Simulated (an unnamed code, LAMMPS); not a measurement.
**A ladder of settings on glassy 32SiO2-46B2O3-11MgO-11CaO (mol %) (137 atoms)**

One fixed geometry of glassy 32SiO2-46B2O3-11MgO-11CaO (mol %) (137 atoms) is solved on a ladder of settings. A setting counts as converged where the r.m.s. difference of forces stays under 1 % of the r.m.s. force.

Method: Kohn-Sham DFT, PBE, PAW (set soft_2), plane waves, in the unnamed code.

**1. Set-up**

The cell holds 137 atoms: 12 Si, 34 B, 4 Mg, 4 Ca and 83 O. Cell: a = 11.464 Å, b = 11.464 Å, c = 11.464 Å, α = 90.0°, β = 90.0°, γ = 90.0°. 137 atoms (12 Si, 34 B, 4 Mg, 4 Ca, 83 O) placed at random at 2.18 g/cm³, melted at 3000 K for 20 ps at fixed volume with the Buckingham and Coulomb pair potential of Guillot and Sator (Geochim. Cosmochim. Acta 71, 1249 (2007)) with the boron terms of Wang et al. (J. Non-Cryst. Solids 498, 294 (2018)). Quenched from 3000 K to 300 K at 1000 K/ps and fixed volume, held 10 ps at zero pressure.

What the set-up can't give: The quench rate of 1000 K/ps is many orders above laboratory rates, so the cell is likely richer in defects and strain than a real sample. The starting topology of bonds comes from the classical model, and needn't be the one that DFT or experiment would give. Only the Γ point is sampled in the main run, in a cell whose shortest periodic width is 11 Å.

**2. The classical run that made the cell**

A classical potential makes the cell.

This step: classical MD, Buckingham and Coulomb pair potential of Guillot and Sator (Geochim. Cosmochim. Acta 71, 1249 (2007)) with the boron terms of Wang et al. (J. Non-Cryst. Solids 498, 294 (2018)) (LAMMPS 22 Jul 2025 - Update 4).

in.lmp

```
# melt-quench of Si12B34Mg4Ca4O83
units metal
atom_style charge
boundary p p p
region box block 0 12.0359 0 12.0359 0 12.0359
create_box 5 box
mass 1 28.0850   # Si
mass 2 10.8100   # B
mass 3 24.3050   # Mg
mass 4 40.0780   # Ca
mass 5 15.9990   # O
create_atoms 1 random 12 37743 NULL overlap 1.5 maxtry 2000
create_atoms 2 random 34 37750 NULL overlap 1.5 maxtry 2000
create_atoms 3 random 4 37757 NULL overlap 1.5 maxtry 2000
create_atoms 4 random 4 37764 NULL overlap 1.5 maxtry 2000
create_atoms 5 random 83 37771 NULL overlap 1.5 maxtry 2000
pair_style buck/coul/long 9.0
pair_coeff * * 0.0 1.0 0.0
pair_coeff 1 5 50306.10 0.161 46.2978   # Si-O
pair_coeff 2 5 206941.81 0.124 35.0018   # B-O
pair_coeff 3 5 32652.64 0.178 27.281   # Mg-O
pair_coeff 4 5 155667.70 0.178 42.2597   # Ca-O
pair_coeff 5 5 9022.79 0.265 85.0921   # O-O
pair_coeff 2 2 484.40 0.35 0.0   # B-B
pair_coeff 1 2 337.70 0.29 0.0   # Si-B
set type 1 charge 1.89
set type 2 charge 1.4175
set type 3 charge 0.945
set type 4 charge 0.945
set type 5 charge -0.945
kspace_style pppm 1.0e-4
neigh_modify delay 0 every 1 check yes
thermo_style custom step time temp pe press density
thermo_modify norm yes
# [... 17 lines left out ...]
fix md all nvt temp 3000 300 0.1
run 2700 post no
unfix md
thermo 3333
fix md all npt temp 300 300 0.1 iso 0 0 1
run 10000 post no
unfix md
write_dump all custom glass.dump id type xs ys zs modify sort id
```

Run with:

```bash
> lmp -in in.lmp -log none -nocite
```

Numbers of over 12 decimals in the logs are rounded to 6 here.

The log of the run:

```text
LAMMPS (22 Jul 2025 - Update 4)
Created orthogonal box = (0 0 0) to (12.0359 12.0359 12.0359)
Created 12 atoms
Created 34 atoms
Created 4 atoms
Created 4 atoms
Created 83 atoms
PPPM initialization ...
  G vector (1/distance) = 0.3261271
  grid = 10 10 10
  estimated relative force accuracy = 6.6918602e-05
   Step          Time           Temp          PotEng         Press         Density
         0   0              0              1.4664012      1348540.1      2.1809742
       100   0.1            0             -10.884354     -34494.843      2.1809742
       122   0.122          0             -10.949942     -39896.776      2.1809742
Minimization stats:
  Stopping criterion = energy tolerance
  Energy initial, next-to-last, final =
       1.4664012126203  -10.9490613880694  -10.9499419853392
  Force two-norm initial, final = 587.96576 4.6560249
  Iterations, force evaluations = 122 200
   Step          Time           Temp          PotEng         Press         Density
         0   0              3000          -10.949942     -7588.9165      2.1809742
       500   0.5            2772.6258     -10.665131     -7966.5712      2.1809742
      1000   1              2939.7643     -10.719377      15650.131      2.1809742
   Step          Time           Temp          PotEng         Press         Density
      1000   1              2939.7643     -10.719377      15650.131      2.1809742
      3333   3.333          3266.5443     -10.742684      7977.2096      2.1809742
      6666   6.666          2811.5124     -10.705715      9291.4319      2.1809742
      9999   9.999          3192.3102     -10.701864     -1387.5135      2.1809742
     13332   13.332         2867.8634     -10.676003      10725.863      2.1809742
     16665   16.665         2943.5773     -10.702876     -30681.913      2.1809742
[... 2 lines left out ...]
   Step          Time           Temp          PotEng         Press         Density
[... 12 lines left out ...]
   Step          Time           Temp          PotEng         Press         Density
[... 1 line left out ...]
     26664   26.664         280.69777     -11.186866      4749.4961      2.5046812
     29997   29.997         326.6444      -11.190613     -758.90064      2.5196552
     33330   33.33          296.6656      -11.195076      24543.143      2.5544211
     33700   33.7           335.36089     -11.190972      7141.2215      2.5237102
```

**3. Plane-wave single point**

The first run fixes the reference, at a cutoff of 420 eV.

input.yaml

```yaml
crystal:
  lattice:
    - [11.46434, 0.0, 0.0]
    - [0.0, 11.46434, 0.0]
    - [0.0, 0.0, 11.46434]
  atoms:
    - { symbol: Si, position: [0.18576, 0.66048, 0.78355] }
    - { symbol: Si, position: [0.47034, 0.94145, 0.67305] }
    - { symbol: Si, position: [0.52308, 0.38375, 0.78063] }
    - { symbol: Si, position: [0.28203, 0.40102, 0.38239] }
    - { symbol: Si, position: [0.6799, 0.89104, 0.38248] }
    - { symbol: Si, position: [0.38245, 0.71842, 0.05716] }
    - { symbol: Si, position: [0.98203, 0.29474, 0.60714] }
    - { symbol: Si, position: [0.77204, 0.29625, 0.7702] }
    - { symbol: Si, position: [0.64735, 0.63149, 0.25942] }
    - { symbol: Si, position: [0.26693, 0.07052, 0.96216] }
    - { symbol: Si, position: [0.32598, 0.97622, 0.46168] }
    - { symbol: Si, position: [0.34136, 0.70606, 0.44141] }
    - { symbol: B, position: [0.69353, 0.89311, 0.61019] }
    - { symbol: B, position: [0.89617, 0.22358, 0.98] }
    - { symbol: B, position: [0.83677, 0.48165, 0.28054] }
    - { symbol: B, position: [0.39624, 0.56175, 0.24303] }
    - { symbol: B, position: [0.50579, 0.4137, 0.02003] }
    - { symbol: B, position: [0.69596, 0.55226, 0.04344] }
    - { symbol: B, position: [0.79309, 0.27596, 0.16663] }
    - { symbol: B, position: [0.47875, 0.13006, 0.83508] }
    - { symbol: B, position: [0.435, 0.65625, 0.82657] }
    - { symbol: B, position: [0.18082, 0.86244, 0.0638] }
    - { symbol: B, position: [0.868, 0.81298, 0.75697] }
    - { symbol: B, position: [0.17288, 0.35758, 0.7578] }
    - { symbol: B, position: [0.87778, 0.01194, 0.26256] }
    - { symbol: B, position: [0.03701, 0.84661, 0.24272] }
    - { symbol: B, position: [0.96815, 0.8074, 0.97248] }
    - { symbol: B, position: [0.07903, 0.91886, 0.47104] }
    - { symbol: B, position: [0.02647, 0.1741, 0.312] }
    - { symbol: B, position: [0.53859, 0.66987, 0.61238] }
    - { symbol: B, position: [0.03386, 0.40861, 0.39201] }
    - { symbol: B, position: [0.25209, 0.89369, 0.78553] }
    [... 99 atom lines left out ...]
    - { symbol: O, position: [0.11367, 0.58442, 0.10897] }
    - { symbol: O, position: [0.3646, 0.87829, 0.75017] }
    - { symbol: O, position: [0.26488, 0.78835, 0.00975] }
    - { symbol: O, position: [0.46606, 0.69138, 0.93843] }
    - { symbol: O, position: [0.91234, 0.83532, 0.86825] }
    - { symbol: O, position: [0.11558, 0.62792, 0.90113] }
kpoints:
  mp_grid: { grid: [1, 1, 1] }
hamiltonian:
  xc: pbe
scf:
  occupations: { method: fermi_dirac, width: 0.05 }
output:
  forces: true
  stress: true
  populations: intrinsic
  dos:
    method: { smearing: { sigma: 0.15 } }
    de: 0.1
    projected: { site_lists: { B: [B], Ca: [Ca], Mg: [Mg], O: [O], Si: [Si] } }
  eigenvalues: true
  write_density: true
  write_potential: true
  volumetric_format: npy
  elf: true
```

Run with:

```bash
> dft run input.yaml --threads 4 --pin off --max-ram 8192MiB --backend cpu --events-out ev --progress --plain --runs-dir out
```

The log of the run:

```text
Engine: dft, aarch64-unknown-linux-gnu
Pseudopotentials: kind: paw
Pseudopotential: Si, paw, valence charge 4, recommended cutoff 420 eV (normal), Si.paw
Pseudopotential: B, paw, valence charge 3, recommended cutoff 420 eV (normal), B.paw
Pseudopotential: Mg, paw, valence charge 10, recommended cutoff 420 eV (normal), Mg.paw
Pseudopotential: Ca, paw, valence charge 10, recommended cutoff 420 eV (normal), Ca.paw
Pseudopotential: O, paw, valence charge 6, recommended cutoff 420 eV (normal), O.paw
[... 5 lines on functional and potentials left out ...]
Crystal: 137 atoms, lattice volume = 1506.771 Å³
Basis set: ecut = 420 eV, 29423 PW (Γ), exchange–correlation on 160×160×160 points (8 copies of the dense FFT grid, shifted against one another)
Bands: 501, of which v1, the nominal top of the filled ones, is band 364 counted from 1 (363 counted from 0)
Symmetry: 1 space group operations
Space group: P1 (ITA 1), of the structure as read, at distance tolerance 1.1e-4 Å
k-points: 1
[... 11 lines on functional and potentials left out ...]
Initial density: superposition of atomic densities (neutral atoms: chi_scale 0, normalization atom), corrected by the library's trained network
Initial wavefunctions: pseudopotential atomic-orbital guess
Functional: x = pbe(κ = 0.804, μ = 0.219515), c = pbe(β = 0.066725)
SCF iter   1: F=—  HF=-75112.300476 eV  |F-HF|=—  |Δ(HF+E_count)|=         —  Δρ=3.51e-3  dr2=2.19e-1  ethr=1.77e-3  ⟨swp⟩=7.0  Hψ=2440  notcnv=0  defer=83
preconditioner: auto → Resta (q_TF=auto, 2.417 Å⁻¹)  ε∞=3.3  [insulator: Δε(μ)=3.379 eV  Ē_g=16.433 eV  σ=0.050 eV  W_gap=1.00  n_scr=364 (ndim 8)  ℏωp=25.1 eV  f_vac=0.117  D(μ)=0.00/eV (n_scr^D=0)  ε∞_Penn≈3.3]
SCF iter   2: F=—  HF=-75112.288507 eV  |F-HF|=—  |Δ(HF+E_count)|=   1.20e-2  Δρ=1.81e-3  dr2=5.15e-2  ethr=3.01e-5  ⟨swp⟩=2.0  Hψ=831  notcnv=0  defer=127
SCF iter   3: F=—  HF=-75112.288893 eV  |F-HF|=—  |Δ(HF+E_count)|=   3.87e-4  Δρ=7.94e-4  dr2=1.31e-2  ethr=7.07e-6  ⟨swp⟩=2.0  Hψ=627  notcnv=0  defer=127
SCF iter   4: F=—  HF=-75112.287781 eV  |F-HF|=—  |Δ(HF+E_count)|=   1.11e-3  Δρ=2.61e-4  dr2=1.24e-3  ethr=1.80e-6  ⟨swp⟩=2.0  Hψ=624  notcnv=0  defer=127
SCF iter   5: F=—  HF=-75112.287770 eV  |F-HF|=—  |Δ(HF+E_count)|=   1.13e-5  Δρ=1.41e-4  dr2=2.91e-4  ethr=1.70e-7  ⟨swp⟩=2.0  Hψ=711  notcnv=0  defer=127
SCF iter   6: F=—  HF=-75112.287834 eV  |F-HF|=—  |Δ(HF+E_count)|=   6.36e-5  Δρ=5.50e-5  dr2=4.22e-5  ethr=4.00e-8  ⟨swp⟩=3.0  Hψ=661  notcnv=0  defer=127
SCF iter   7: F=—  HF=-75112.287811 eV  |F-HF|=—  |Δ(HF+E_count)|=   2.22e-5  Δρ=1.84e-5  dr2=4.91e-6  ethr=5.79e-9  ⟨swp⟩=3.0  Hψ=864  notcnv=0  defer=133
SCF iter   8: F=—  HF=-75112.287815 eV  |F-HF|=—  |Δ(HF+E_count)|=   3.88e-6  Δρ=1.06e-5  dr2=1.48e-6  ethr=6.74e-10  ⟨swp⟩=2.0  Hψ=712  notcnv=0  defer=133
SCF iter   9: F=—  HF=-75112.287815 eV  |F-HF|=—  |Δ(HF+E_count)|=   8.21e-8  Δρ=2.67e-6  dr2=1.08e-7  ethr=2.03e-10  ⟨swp⟩=2.0  Hψ=665  notcnv=0  defer=133
SCF iter  10: F=-75112.287816 eV  HF=-75112.287816 eV  |F-HF|=9.18e-9  |Δ(HF+E_count)|=   1.01e-7  Δρ=1.65e-6  dr2=3.39e-8  ethr=1.37e-11  ⟨swp⟩=20.0  Hψ=4493  notcnv=0
SCF 1 converged in 10 iterations: F = -75112.287816 eV  dr2 = 3.39e-8
  greatest PAW one-centre occupation: 1.000 electrons in one spin orbital (limit 2), on the Mg atom at site 48 (counted from 0), in its partial waves of l = 0
SCF converged after 10 iterations
Free energy (F): -75112.287816 eV
Harris-Foulkes:  -75112.287816 eV  (|F-HF|=9.18e-9)
Internal energy: -75112.287816 eV  (E = F + TS)
E sigma→0 (E₀):  -75112.287816 eV
Fermi energy:    6.215091 eV
--- Per-component energies (eV) ---
  E_band       = -4686.213216
  E_kinetic    = 18288.866777
  E_local      = -52787.913935  (includes V_loc(G=0)·N_el)
  E_nonlocal   = 5302.018454
  E_hartree    = 19267.560297
  E_xc         = -8524.211631
  E_vxc        = -10481.639812  (∫ρ·V_xc dr)
  E_paw        = -26623.146164  (= ΣΔE_a)
  E_vpaw       = -3542.888526  (= ΣTr[D̂ρ^β])
  E_aug_tail   = 0.212313  (compensation charges beyond the density's cutoff)
  E_ewald      = -30035.673927
  E_smearing   = -0.000000  (= −TS)
  E_closure    = 0.000000  (closes the sum)
  Σ components = -75112.287816   (vs F -75112.287816, Δ=0.00e0)
--- Forces (eV/Å), atoms counted from 1 ---
  atom   1  Si     0.18202896    -0.08658587     0.94520114
  atom   2  Si    -1.10582807     1.52952661     2.42267975
  atom   3  Si    -0.69545887    -1.72445933     1.33004694
  atom   4  Si    -2.49958232    -3.35119695     2.99807710
  atom   5  Si    -1.44952957     1.93647304    -0.55799798
  atom   6  Si    -0.39639858     0.71511610    -0.63009360
  atom   7  Si     2.51853369    -0.48645526     1.03331667
  atom   8  Si     0.14221769     0.58311388    -0.47060955
  atom   9  Si    -1.76879461    -1.22492679     2.33409162
  atom  10  Si     2.32142780    -0.46339807     0.06859833
  atom  11  Si    -3.71859300    -0.08063802     1.24096849
  atom  12  Si     1.71657641    -0.09505631     2.09015240
  atom  13  B      0.38030198     1.85639850     0.43777352
  atom  14  B     -0.26536910    -2.98096168    -1.22679562
[...]
atom 136  O     -0.76641140     1.91231937     0.48427167
  atom 137  O     -0.19105412    -0.24713339     0.02399986
  max |Σ_I F_I| component: 1.32e-4 eV/Å
--- Stress (GPa, compression-positive) ---
       -2.454778      -0.808060      -0.556443
       -0.808063      -2.768258      -0.247595
       -0.556446      -0.247588      -2.191172
  P = ⅓ Tr σ = -2.4714 GPa (-24.714 kbar)
--- Band table (eV) ---
  k-point 0: bands = ["-71.1807", "-70.4412", "-70.3859", "-70.3537", [... 485 levels ...], "14.7442", "14.7910", "14.8330", "14.8948", "14.9670", "15.0022", "15.0324", "15.0535", "15.0819", "15.1189", "15.2273", "15.2323"]
--- intrinsic populations: 137 sites ---
  site symbol       q [e]
     0     Si      2.2354
     1     Si      2.2276
     2     Si      2.2246
[...]
136      O      6.6657
  spilling = 0.000000 (of n_electrons = 728.000000)
```

Elapsed: 32 s, on 4 threads of Arm Neoverse V2, shared host; peak memory 2.3 GiB.

Read from the output:

```yaml
free_energy: -75112.2878 eV
free_energy_per_atom: -548.2649 eV/atom
scf_cycles: 10
pressure: -2.471 GPa
r_m_s_force_component: 1.122 eV/Å
longest_force: 5.145 eV/Å
fermi_energy: 6.215 eV
spacing_of_highest_filled_and_lowest_empty_level: 3.136 eV
```

The r.m.s. force component of 1.1 eV/Å and the pressure of -2.5 GPa set the scale for the differences below.

**4. Functional PBEsol**

PBEsol restores the gradient expansion of exchange for slowly varying densities and usually gives shorter bonds in solids than PBE.

This step: Kohn-Sham DFT, PBEsol, PAW (set soft_2), plane waves (unnamed code).

input.yaml, the sections that differ from step 3:

```yaml
hamiltonian:
  xc: pbesol
output:
  forces: true
  stress: true
  populations: intrinsic
  dos:
    method: { smearing: { sigma: 0.08 } }
    de: 0.1
    projected: { site_lists: { B: [B], Ca: [Ca], Mg: [Mg], O: [O], Si: [Si] } }
  eigenvalues: true
# crystal, kpoints, scf: as in step 3
```

The log of the run:

```text
[...]
Crystal: 137 atoms, lattice volume = 1506.771 Å³
Basis set: ecut = 420 eV, 29423 PW (Γ), exchange–correlation on 160×160×160 points (8 copies of the dense FFT grid, shifted against one another)
Bands: 501, of which v1, the nominal top of the filled ones, is band 364 counted from 1 (363 counted from 0)
Symmetry: 1 space group operations
[...]
k-points: 1
[...]
SCF iter   1: F=—  HF=-74146.005735 eV  |F-HF|=—  |Δ(HF+E_count)|=         —  Δρ=1.23e-2  dr2=1.83e0  ethr=1.77e-3  ⟨swp⟩=7.0  Hψ=2453  notcnv=0  defer=104
[...]
SCF iter   9: F=—  HF=-74145.487287 eV  |F-HF|=—  |Δ(HF+E_count)|=   1.75e-6  Δρ=5.35e-6  dr2=4.28e-7  ethr=2.34e-10  ⟨swp⟩=2.0  Hψ=714  notcnv=0  defer=133
SCF iter  10: F=-74145.487287 eV  HF=-74145.487287 eV  |F-HF|=7.53e-8  |Δ(HF+E_count)|=   3.11e-7  Δρ=1.48e-6  dr2=4.48e-8  ethr=1.37e-11  ⟨swp⟩=16.0  Hψ=3213  notcnv=0
SCF 1 converged in 10 iterations: F = -74145.487287 eV  dr2 = 4.48e-8
[...]
SCF converged after 10 iterations
Free energy (F): -74145.487287 eV
[...]
Internal energy: -74145.487287 eV  (E = F + TS)
E sigma→0 (E₀):  -74145.487287 eV
Fermi energy:    6.104721 eV
[...]
Σ components = -74145.487287   (vs F -74145.487287, Δ=0.00e0)
--- Forces (eV/Å), atoms counted from 1 ---
  atom   1  Si     0.17996887    -0.05726069     0.94411028
  atom   2  Si    -1.10248197     1.52377003     2.37632691
  atom   3  Si    -0.68269992    -1.72710233     1.31585042
  atom   4  Si    -2.47710956    -3.31743322     2.94932523
[...]
atom 137  O     -0.18325006    -0.24899030     0.01717348
  max |Σ_I F_I| component: 1.72e-4 eV/Å
--- Stress (GPa, compression-positive) ---
       -5.589255      -0.869370      -0.528222
       -0.869372      -5.984329      -0.299230
       -0.528224      -0.299226      -5.343988
  P = ⅓ Tr σ = -5.6392 GPa (-56.392 kbar)
--- Band table (eV) ---
[...]
--- intrinsic populations: 137 sites ---
  site symbol       q [e]
     0     Si      2.2629
     1     Si      2.2538
     2     Si      2.2516
[...]
136      O      6.6522
  spilling = -0.000000 (of n_electrons = 728.000000)
```

Elapsed: 31 s, on 4 threads; peak memory 2.3 GiB.

Forces differ from the reference by 53 meV/Å r.m.s., 4.7 % of their size; the pressure by -3.2 GPa and the gap by -0.0099 eV.

**5. K-mesh 2×2×2**

Large cells are often run on few k-points; this run checks whether the reference had enough.

This step: Kohn-Sham DFT, PBE, PAW (set soft_2), plane waves (unnamed code).

input.yaml: that of step 4 with these lines changed.

```diff
@@ -8,5 +8,5 @@
 kpoints:
-  mp_grid: { grid: [1, 1, 1] }
+  mp_grid: { grid: [2, 2, 2] }
 hamiltonian:
-  xc: pbesol
+  xc: pbe
 scf:
@@ -16,3 +16,3 @@
   stress: true
-  populations: intrinsic
+  populations: true
   dos:
```

The log of the run:

```text
[...]
Crystal: 137 atoms, lattice volume = 1506.771 Å³
Basis set: ecut = 420 eV, 29423 PW (Γ), exchange–correlation on 160×160×160 points (8 copies of the dense FFT grid, shifted against one another)
Bands: 501, of which v1, the nominal top of the filled ones, is band 364 counted from 1 (363 counted from 0)
Symmetry: 1 space group operations
[...]
k-points: 8
[...]
SCF iter   1: F=—  HF=-75112.339094 eV  |F-HF|=—  |Δ(HF+E_count)|=         —  Δρ=3.51e-3  dr2=2.21e-1  ethr=1.77e-3  ⟨swp⟩=7.0  Hψ=19561  notcnv=0  defer=686
[...]
SCF iter   9: F=—  HF=-75112.326306 eV  |F-HF|=—  |Δ(HF+E_count)|=   7.20e-8  Δρ=2.72e-6  dr2=1.14e-7  ethr=2.20e-10  ⟨swp⟩=2.0  Hψ=5140  notcnv=0  defer=1056
SCF iter  10: F=-75112.326306 eV  HF=-75112.326306 eV  |F-HF|=9.40e-9  |Δ(HF+E_count)|=   1.08e-7  Δρ=1.69e-6  dr2=3.51e-8  ethr=1.37e-11  ⟨swp⟩=16.0  Hψ=25818  notcnv=0
SCF 1 converged in 10 iterations: F = -75112.326306 eV  dr2 = 3.51e-8
[...]
SCF converged after 10 iterations
Free energy (F): -75112.326306 eV
[...]
Internal energy: -75112.326306 eV  (E = F + TS)
E sigma→0 (E₀):  -75112.326306 eV
Fermi energy:    6.249003 eV
[...]
Σ components = -75112.326306   (vs F -75112.326306, Δ=0.00e0)
--- Forces (eV/Å), atoms counted from 1 ---
  atom   1  Si     0.18221220    -0.08517812     0.94550144
  atom   2  Si    -1.10537464     1.52890339     2.42359669
  atom   3  Si    -0.69401922    -1.72432899     1.32932849
  atom   4  Si    -2.49776168    -3.34732253     2.99788409
[...]
atom 137  O     -0.19110482    -0.24724735     0.02297411
  max |Σ_I F_I| component: 1.35e-4 eV/Å
--- Stress (GPa, compression-positive) ---
       -2.454132      -0.806280      -0.557845
       -0.806283      -2.763200      -0.247945
       -0.557848      -0.247939      -2.178252
  P = ⅓ Tr σ = -2.4652 GPa (-24.652 kbar)
--- Band table (eV; the first three rows and the last of 8) ---
[...]
--- Löwdin populations: 137 sites ---
  site symbol       q [e]
     0     Si      2.2193
     1     Si      2.2099
     2     Si      2.2075
[...]
136      O      6.5905
  spilling = 0.010298 (of n_electrons = 728.000000)
```

The job ended after 5.1 min (4 threads; peak memory 5.9 GiB; 19 min of CPU time).

The program notes that it cut back its work space to fit the memory limit.

Forces differ from the reference by 2.1 meV/Å r.m.s., 0.19 % of their size, well within a tolerance of 1 %; the energy by -0.28 meV/atom. It took 5.1 min and 10 cycles; the reference's time can't be set against it, since the two runs asked for unlike analyses.

(Part 1 of 3 ends here.)

[Logs are printed without paths, hosts, clocks, repeated set-up lines and the standing remarks that a program may print on its own settings, such as how far it seeks lower states.]

[Hosts, paths, dates, database ids (printed as entryN), source tags and the programs' standing remarks are cut or masked in the printed files.]
